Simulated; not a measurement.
# VSe2 (model structure) sheet: optical absorption

Aim: how much light one layer of VSe2 (model structure) absorbs, and at which energies. The cell was made here by substitution or stacking, whether or not such a phase is known.

Program: an electronic-structure code. Level of theory: DFT, PBE, plane-wave PAW, default files, scalar-relativistic, independent-particle optical response without local fields. Results are calculated unless marked as measured.

Report form: the programs' logs are mostly left out.

## Step 1: The starting structure

The cell holds 3 atoms: 2 Se and 1 V. Cell: a = 3.425 Å, b = 3.425 Å, c = 30.164 Å, α = 90.0°, β = 90.0°, γ = 120.0°. All S replaced by Se in a single layer of VS2. Vacuum lies along c. The height across the vacuum is the one that the program set for its solve, not the one typed.

## Step 2: Relaxation

The structure was built or cut out here, so it is relaxed before any spectrum is computed.

This step: DFT, PBE, plane-wave PAW, default files, scalar-relativistic, relaxation.

input.yaml

```yaml
crystal:
  lattice:
    - [3.42492852, 0.0, 0.0]
    - [-1.71246426, 2.9660751, 0.0]
    - [0.0, 0.0, 18.96166474]
  atoms:
    - { symbol: Se, position: [0.33333333, 0.66666667, 0.58390492] }
    - { symbol: Se, position: [0.33333333, 0.66666667, 0.41609508] }
    - { symbol: V, position: [0.0, 0.0, 0.5], spin: 2.0 }
  periodic: [true, true, false]
magnetization:
  spin_polarized: true
kpoints:
  mp_grid: { grid: [9, 9, 1] }
scf:
  occupations: { method: fermi_dirac, width: 0.05 }
hamiltonian:
  xc: pbe
  pseudopotentials: { kind: paw }
output:
  forces: true
  stress: true
relax:
  f_tol: 0.02
  max_steps: 50
  cell: {}
```

On the command line:

```sh
> dft run input.yaml --threads 4 --pin off --max-ram 8192MiB --backend cpu --events-out ev --progress --plain --runs-dir out
```

It took 19 s on 4 threads of Intel Xeon Platinum 8488C (Sapphire Rapids), shared host; peak memory 0.76 GiB.

With the open boundary the program solves in a cell lengthened to 30.2 Å along the normal; volumes below are of that cell.

Relaxation path:

```csv
step,energy less that of the first step (eV),largest force component (eV/Å),volume (Å³)
1,0.0000,0.1870,306.42
2,-0.0424,0.1540,291.91
3,-0.0383,0.2899,291.49
4,-0.0442,0.0041,291.32
5*,-0.0437,0.0039,291.32
```

Relaxation steps marked * repeat the geometry before them on a plane-wave basis chosen anew for their cell, so energy and pressure can jump there. Relaxation step 3 was tried and not accepted.

The run keeps the 12 symmetry operations that it works with, so distortions that break them were not tested.

```csv
cell as run,before,after,change
a (Å),3.425,3.339,-2.5 %
b (Å),3.425,3.339,-2.5 %
```

The relaxed structure:

```cif
data_structure
_symmetry_space_group_name_H-M 'P 1'
_symmetry_Int_Tables_number 1
_cell_length_a 3.3395
_cell_length_b 3.3395
_cell_length_c 30.1639
_cell_angle_alpha 90.000
_cell_angle_beta 90.000
_cell_angle_gamma 120.000
_cell_volume 291.32
loop_
_atom_site_label
_atom_site_type_symbol
_atom_site_fract_x
_atom_site_fract_y
_atom_site_fract_z
_atom_site_occupancy
Se1 Se 0.33333 0.66667 0.36730 1
Se2 Se 0.33333 0.66667 0.26132 1
V3 V 0.00000 0.00000 0.31431 1
```

The relaxation ends with a largest force component of 0.0039 eV/Å.

## Step 3: Ground state and bands

First the ground state: is it a metal or has it a gap?

This step: DFT, PBE, plane-wave PAW, default files, scalar-relativistic, ground state.

The cell differs from the one that the last finished run ended in (c 30.164 → 18.200 Å).

input.yaml

```yaml
crystal:
  lattice:
    - [3.3394796268, 0.0, 0.0]
    - [-1.6697398134, 2.8920741922, 0.0]
    - [0.0, 0.0, 18.2]
  atoms:
    - { symbol: Se, position: [0.3333333333, 0.6666666667, 0.5878237791] }
    - { symbol: Se, position: [0.3333333333, 0.6666666667, 0.4121762209] }
    - { symbol: V, position: [0.0, 0.0, 0.5], spin: 2.0 }
magnetization:
  spin_polarized: true
kpoints:
  mp_grid: { grid: [9, 9, 1] }
  band_path:
    path:
      - [0.0, 0.0, 0.0]
      - [0.5, 0.0, 0.0]
      - [0.33333333, 0.33333333, 0.0]
      - [0.0, 0.0, 0.0]
    npoints: 20
scf:
  occupations: { method: fermi_dirac, width: 0.05 }
  n_extra_bands: 8
hamiltonian:
  xc: pbe
  pseudopotentials: { kind: paw }
output:
  forces: true
  stress: true
  populations: true
  write_bands: true
```

Elapsed: 6.2 s, on 4 threads; peak memory 0.72 GiB.

Numbers from this step:

| Item | Value |
| --- | --- |
| free energy | -13852.7051 eV |
| Fermi energy | -0.01683 eV |
| gap by band count | 0.2307 eV |
| magnetization | 0.9873 μB |
| absolute magnetization | 1.299 μB |
| site moments | -0.05498, -0.05498, 0.9156 μB |
| electrons | 45 |
| symmetry operations | 12 |
| gap on the path | 0.2215 eV |

There is a gap, 0.22 eV on the path, so no carriers' term is needed.

Both spins together. Electronic bands along the path, in eV, zero at the Fermi level; v1 is the highest filled band, c1 the lowest empty one:

```csv
point,v4,v3,v2,v1,c1,c2,c3,c4
Γ,-0.80,-0.48,-0.48,-0.13,0.94,2.60,2.60,2.67
halfway,-1.10,-1.09,-0.93,-0.57,0.43,1.31,1.68,1.94
M,-1.20,-0.78,-0.73,-0.73,0.15,0.90,1.11,1.86
halfway,-2.21,-1.35,-1.21,-0.30,0.58,0.82,1.38,1.99
K,-2.94,-1.43,-1.26,-0.09,0.59,0.82,1.74,1.84
halfway,-1.36,-0.85,-0.81,-0.56,0.42,1.22,1.35,1.77
Γ,-0.80,-0.48,-0.48,-0.13,0.94,2.60,2.60,2.67
```

## Step 4: Spectrum

The spectrum is a sum over vertical transitions between filled and empty bands at the fixed density, so many empty bands are needed.

This step: DFT, PBE, plane-wave PAW, default files, scalar-relativistic, independent-particle optical response without local fields.

input.yaml, the sections that differ from step 3:

```yaml
kpoints:
  mp_grid: { grid: [9, 9, 1] }
scf:
  occupations: { method: gaussian, width: 0.02 }
output:
  optics:
    e_range: [0, 12]
    de: 0.05
    sigma: 0.1
    nscf_kmesh: { grid: [18, 18, 1] }
    bands: { spectra_wanted_up_to: 12 }
# crystal, magnetization, hamiltonian: as in step 3
```

Wall time 33 s (4 threads); peak memory 1.6 GiB.

Read-outs, printed or worked out from the files:

* magnetization: 1 μB
* absolute magnetization: 1.316 μB
* site moments: -0.05568, -0.05568, 0.9266 μB
* static polarisability along x: 10.98 Å
* onset (0.5 % absorbance, or the direct gap if higher): 0.6784 eV
* strongest absorbance peak: 3.128 eV
* peak absorbance: 19.76 %
* least direct gap on the mesh: 0.6784 eV
* bands summed: 51
* spectra valid up to: 15.82 eV
* program's estimate of the k-sum error in Im epsilon: 0.11 %
* electrons in the f-sum: 18.34

The absorbance of the free sheet, E ∥ x or y has structure finer than the step of the table below, so its rows give means over 0.25 eV, whole bins alone (the curve runs from 0 to 12 eV). Peaks (eV: height): 1.850: 9.25, 3.150: 19.7, 4.950: 14.9, 9.050: 17.9.

Absorbance of the free sheet, E ∥ x or y against photon energy; means over each step:

photon energy (eV), absorbance of the free sheet, E ∥ x or y (%) and a bar:
```
     0.25        0.0 
     0.50        0.1 
     0.75        2.4 ####
     1.00        6.4 ###########
     1.25        5.2 #########
     1.50        5.5 #########
     1.75        8.5 ##############
     2.00        7.1 ############
     2.25        5.6 #########
     2.50        8.6 ##############
     2.75       14.2 ########################
     3.00       17.9 ##############################
     3.25       17.8 ##############################
     3.50       17.5 #############################
     3.75       17.4 #############################
     4.00       13.9 #######################
     4.25       13.7 #######################
     4.50       12.5 #####################
     4.75       12.4 #####################
     5.00       13.2 ######################
     5.25        9.1 ###############
     5.50        7.0 ############
     5.75        4.7 ########
     6.00        3.6 ######
     6.25        3.3 ######
     6.50        2.9 #####
     6.75        2.4 ####
     7.00        2.7 ####
     7.25        3.0 #####
     7.50        3.3 ######
     7.75        5.9 ##########
     8.00        7.6 #############
     8.25        7.2 ############
     8.50       11.8 ####################
     8.75       14.9 #########################
     9.00       17.3 #############################
     9.25       16.6 ############################
     9.50       14.0 #######################
     9.75       13.6 #######################
    10.00       13.9 #######################
    10.25       13.3 ######################
    10.50       14.3 ########################
    10.75       12.3 #####################
    11.00        8.8 ###############
    11.25        8.1 ##############
    11.50        9.1 ###############
    11.75       11.4 ###################
```

The Im polarisability per area, E ∥ x or y has structure finer than the step of the table below, so its rows give means over 0.5 eV, whole bins alone (the curve runs from 0 to 12 eV). Peaks (eV: height): 0.95: 12.9, 1.85: 8.68, 3.10: 12.5, 9.05: 3.83.

Im polarisability per area, E ∥ x or y against photon energy; means over each step:

photon energy (eV), Im polarisability per area, E ∥ x or y (Å) and a bar:
```
      0.5        0.8 
      1.0        9.2 ########################
      1.5        6.7 #################
      2.0        6.3 ################
      2.5        6.1 ###############
      3.0       11.3 ##############################
      3.5        9.5 #########################
      4.0        6.9 ##################
      4.5        5.1 #############
      5.0        4.5 ###########
      5.5        2.1 ####
      6.0        1.0 #
      6.5        0.7 
      7.0        0.6 
      7.5        0.8 #
      8.0        1.5 ##
      8.5        2.4 #####
      9.0        3.6 ########
      9.5        2.8 ######
     10.0        2.5 #####
     10.5        2.4 #####
     11.0        1.5 ##
     11.5        1.4 ##
```

Table of Re polarisability per area, E ∥ x or y by photon energy:

```csv
photon energy (eV),"Re polarisability per area, E ∥ x or y (Å)"
0.0,11.0
0.5,13.0
1.0,8.19
1.5,7.36
2.0,3.15
2.5,8.40
3.0,4.77
3.5,-0.194
4.0,-3.10
4.5,-2.54
5.0,-3.66
5.5,-2.91
6.0,-1.77
6.5,-0.982
7.0,-0.0809
7.5,0.806
8.0,0.940
8.5,1.80
9.0,0.405
9.5,-0.823
10.0,-0.899
10.5,-1.11
11.0,-1.56
11.5,-0.775
12.0,-1.33
```

## Step 5: Results

- gap on the path: 0.221 eV
- static polarisability along x: 11.0 Å
- onset (0.5 % absorbance, or the direct gap if higher): 0.678 eV
- strongest absorbance peak: 3.13 eV
- peak absorbance: 19.8 %

What this shows: At this level (PBE, independent particles) the VSe2 sheet has a static in-plane polarisability of 10.98 Å and absorbs 5.5 % of green light at normal incidence. Lines 0.1 eV wide carry a tail of absorption under the direct gap, past the threshold already at 0.63 eV. In the base run the highest peak of the absorbance is 19.8 % of normally incident light, at 3.13 eV (E ∥ x, up to 12 eV). Excitons and phonon-assisted transitions are missing, and so are local fields; PBE gaps are as a rule too small, which pulls the onset down and the polarisability up. In the base run ε includes the program's bounded estimate of what the bands above those summed add. The magnetic state comes from one start and need not be the lowest. In the base run the cell is 18.2 Å high, and the in-plane polarisability is (ε − 1) times that height over 4π; a run in another cell uses its own height.

[Logs are printed without paths, hosts, clocks, repeated set-up lines and the standing remarks that a program may print on its own settings, such as how far it seeks lower states.]

[Hosts, paths, dates, database ids (printed as entryN), source tags and the programs' standing remarks are cut or masked in the printed files.]
